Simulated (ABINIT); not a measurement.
## SiC (Moissanite): G0W0 in ABINIT against the exchange cutoff

Wanted: the cheapest exchange cutoff that holds the gap of SiC (Moissanite).

Program: ABINIT 10.8.3. Level of theory: LDA and many-body steps on it, plane waves. Results are calculated unless marked as measured.

Report form: the programs' logs are mostly left out.

## (1) The starting structure

The structure is hexagonal, space group P6_3mc (No. 186). Conventional cell: a = 3.076 Å, b = 3.076 Å, c = 5.048 Å, α = 90.00°, β = 90.00°, γ = 120.00°. Nearest to Si lie 4 C at 1.87 to 1.94 Å. Nearest to C lie 4 Si at 1.87 to 1.94 Å. Farther neighbours are not listed.

The cell and positions come from the Crystallography Open Database and are kept as given unless a step says otherwise.

## (2) Screening, 3×3×2 mesh, 39 bands, screening to 130.6 eV

This step: ABINIT 10.8.3; RPA screening on LDA, plane waves, norm-conserving pseudopotentials.

The RPA dielectric matrix is built and inverted for each q.

The input, run.abi:

```
acell 3*1.0 Angstrom
rprim 
  3.075999999976 0.000000000005 0.000000000000
  -1.537999999993 2.663894142018 0.000000000000
  0.000000000000 0.000000000000 5.048000000000
ntypat 2
znucl 14 6
natom 4
typat 1 1 2 2
xred 
  0.333333333333 0.666666666667 0.000000000000
  0.666666666667 0.333333333333 0.500000000000
  0.333333333333 0.666666666667 0.385000000000
  0.666666666667 0.333333333333 0.885000000000
pp_dirpath "pseudos"
pseudos "Si.upf, C.upf"
ecut 37
ngkpt 3 3 2
nshiftk 1
shiftk 0 0 0
kptopt 1
chksymbreak 0
istwfk *1
occopt 1
irdwfk 1
optdriver 3
nband 39
ecuteps 4.8
inclvkb 2
awtr 1
symchi 1
indata_prefix "in"
outdata_prefix "out"
tmpdata_prefix "tmp"
```

Started as:

```bash
OMP_NUM_THREADS=1 mpirun -n 4 abinit run.abi > log
```

It took 3.9 s on 4 MPI ranks of Arm Neoverse V1, shared host; peak memory 0.4 GiB.

Numbers from this step:

| Property | Result |
| --- | --- |
| ε∞ with local fields, on this mesh, along the program's q direction | 8.786 |
| the same without local fields | 9.616 |
| plasma frequency | 23.09 eV |
| plane waves in the screening matrix | 135 |

Local fields lower ε∞ by 9 %. On a Γ-centred mesh this coarse the value itself is usually too large, while a short band sum pulls it down.

## (3) 3.7 Ha

This step: G0W0 on LDA, plane waves, norm-conserving pseudopotentials.

run.abi: that of step 2 with these lines changed.

```diff
@@ -25,8 +25,19 @@
 irdwfk 1
-optdriver 3
+optdriver 4
 nband 39
+gwcalctyp 0
+ecutsigx 3.7
+symsigma 1
+nkptgw 3
+kptgw 
+  0.0000000000 0.0000000000 0.0000000000
+  0.3333333333 0.3333333333 0.0000000000
+  0.3333333333 0.0000000000 0.0000000000
+bdgw 
+  6 10
+  7 10
+  7 10
 ecuteps 4.8
-inclvkb 2
-awtr 1
-symchi 1
+irdscr 1
+ppmodel 1
 indata_prefix "in"
```

Elapsed: 3 s, on 4 MPI ranks; peak memory 0.09 GiB; 12 s of CPU time.

This step gave:

* G0W0 gap on the points computed: 2.446 eV
* starting gap on the mesh: 2.222 eV
* k of the valence top: 0, 0, 0
* k of the conduction bottom: 0.3333, 0.3333, 0
* Z at the valence top: 0.803
* Z at the conduction bottom: 0.831
* least direct G0W0 gap on the computed points: 4.977 eV

## (4) 7.4 Ha

run.abi: that of step 3 with these lines changed.

```diff
@@ -28,3 +28,3 @@
 gwcalctyp 0
-ecutsigx 3.7
+ecutsigx 7.4
 symsigma 1
```

Elapsed: 3.5 s, on 4 MPI ranks; peak memory 0.35 GiB.

Numbers from this step:

| Quantity | Value |
| --- | --- |
| G0W0 gap on the points computed | 2.713 eV |
| starting gap on the mesh | 2.222 eV |
| k of the valence top | 0, 0, 0 |
| k of the conduction bottom | 0.3333, 0.3333, 0 |
| Z at the valence top | 0.802 |
| Z at the conduction bottom | 0.831 |
| least direct G0W0 gap on the computed points | 5.178 eV |

## (5) 14.8 Ha

The self-energy is evaluated for the states that the input lists, and the levels follow from it, in one-shot runs by the linearised quasiparticle equation.

run.abi: that of step 4 with these lines changed.

```diff
@@ -28,3 +28,3 @@
 gwcalctyp 0
-ecutsigx 7.4
+ecutsigx 14.8
 symsigma 1
```

The job ended after 3.5 s (4 MPI ranks; peak memory 0.35 GiB; 14 s of CPU time).

This step gave:

| Property | Result |
| --- | --- |
| G0W0 gap on the points computed | 2.785 eV |
| starting gap on the mesh | 2.222 eV |
| k of the valence top | 0, 0, 0 |
| k of the conduction bottom | 0.3333, 0.3333, 0 |
| least direct G0W0 gap on the computed points | 5.234 eV |

The gap on the mesh goes from 2.22 eV to 2.79 eV, a correction of +0.56 eV.

## (6) 25.9 Ha

run.abi: that of step 5 with these lines changed.

```diff
@@ -28,3 +28,3 @@
 gwcalctyp 0
-ecutsigx 14.8
+ecutsigx 25.9
 symsigma 1
```

Run time: 3.6 s. Hardware: 4 MPI ranks; peak memory 0.35 GiB.

This step gave:

| Item | Value |
| --- | --- |
| G0W0 gap on the points computed | 2.794 eV |
| starting gap on the mesh | 2.222 eV |
| k of the valence top | 0, 0, 0 |
| k of the conduction bottom | 0.3333, 0.3333, 0 |
| least direct G0W0 gap on the computed points | 5.244 eV |

Against the run before, the gap moves by +0.009 eV.

## (7) 37 Ha

run.abi: that of step 6 with these lines changed.

```diff
@@ -28,3 +28,3 @@
 gwcalctyp 0
-ecutsigx 25.9
+ecutsigx 37
 symsigma 1
```

The job ended after 3.7 s (4 MPI ranks; peak memory 0.35 GiB; 14 s of CPU time).

This step gave:

- G0W0 gap on the points computed: 2.795 eV
- starting gap on the mesh: 2.222 eV
- k of the valence top: 0, 0, 0
- k of the conduction bottom: 0.3333, 0.3333, 0
- least direct G0W0 gap on the computed points: 5.244 eV

Against the run before, the gap moves by +0.001 eV.

## (8) Side by side

Times are wall times on 4 MPI ranks of Arm Neoverse V1, shared host, good to a factor of about two. A run's time includes the screening step that it read.

```tsv
run	mesh	bands	screening cutoff (eV)	DFT gap (eV)	gap on the mesh (eV)	direct (eV)	ε∞ used	time
3.7 Ha	3×3×2	39	130.6	2.222	2.446	4.977	8.79	6.9 s
7.4 Ha	3×3×2	39	130.6	2.222	2.713	5.178	8.79	7.4 s
14.8 Ha	3×3×2	39	130.6	2.222	2.785	5.234	8.79	7.4 s
25.9 Ha	3×3×2	39	130.6	2.222	2.794	5.244	8.79	7.5 s
37 Ha	3×3×2	39	130.6	2.222	2.795	5.244	8.79	7.6 s
```

## (9) Summary of results

| Property | Result |
| --- | --- |
| 3.7 Ha | 2.446 eV |
| 7.4 Ha | 2.713 eV |
| 14.8 Ha | 2.785 eV |
| 25.9 Ha | 2.794 eV |
| 37 Ha | 2.795 eV |
| known limits | not at the basis limit; coarse k mesh |

**Reading.** The setting moved: exchange cutoff. From 3.7 Ha to 37 Ha the gap moves by +0.35 eV. It holds to 0.03 eV from 14.8 Ha on. Bands and screening cutoff are coupled, so a series along one setting does not show full convergence. Below the screening cutoff the correlation part is cut too. Bands and cutoff are finite, so the gap is not at the basis limit. The miss can reach some tenths of an eV and take either sign; the mesh is an error of its own. In the G0W0 runs levels were corrected at 3 k points alone, so a gap called «on the mesh» is the least over those, and an edge elsewhere would be missed. The 3×3×2 mesh is coarse for this cell, which bears on the long-range parts of exchange and screening.

[Paths, hosts, dates, memory and timing lines, banners, echoed tables and standing remarks are left out of the program output.]

[Logs are printed without paths, hosts, clocks, repeated set-up lines and the standing remarks that a program may print on its own settings, such as how far it seeks lower states.]

[Runs of the session that timed out or met a known fault of the program may be left out.]

[Hosts, paths, dates, database ids (printed as entryN), source tags and the programs' standing remarks are cut or masked in the printed files.]

[G0W0 gaps are taken among the corrected bands and points alone; a level outside them can change the order at an edge.]

[Where the unnamed code stands beside ABINIT at settings called matched, ABINIT's density can come from a denser mesh and the files from another edition; pairs whose starting gaps differed by over 0.03 eV were left out, so agreement reads better than it is.]
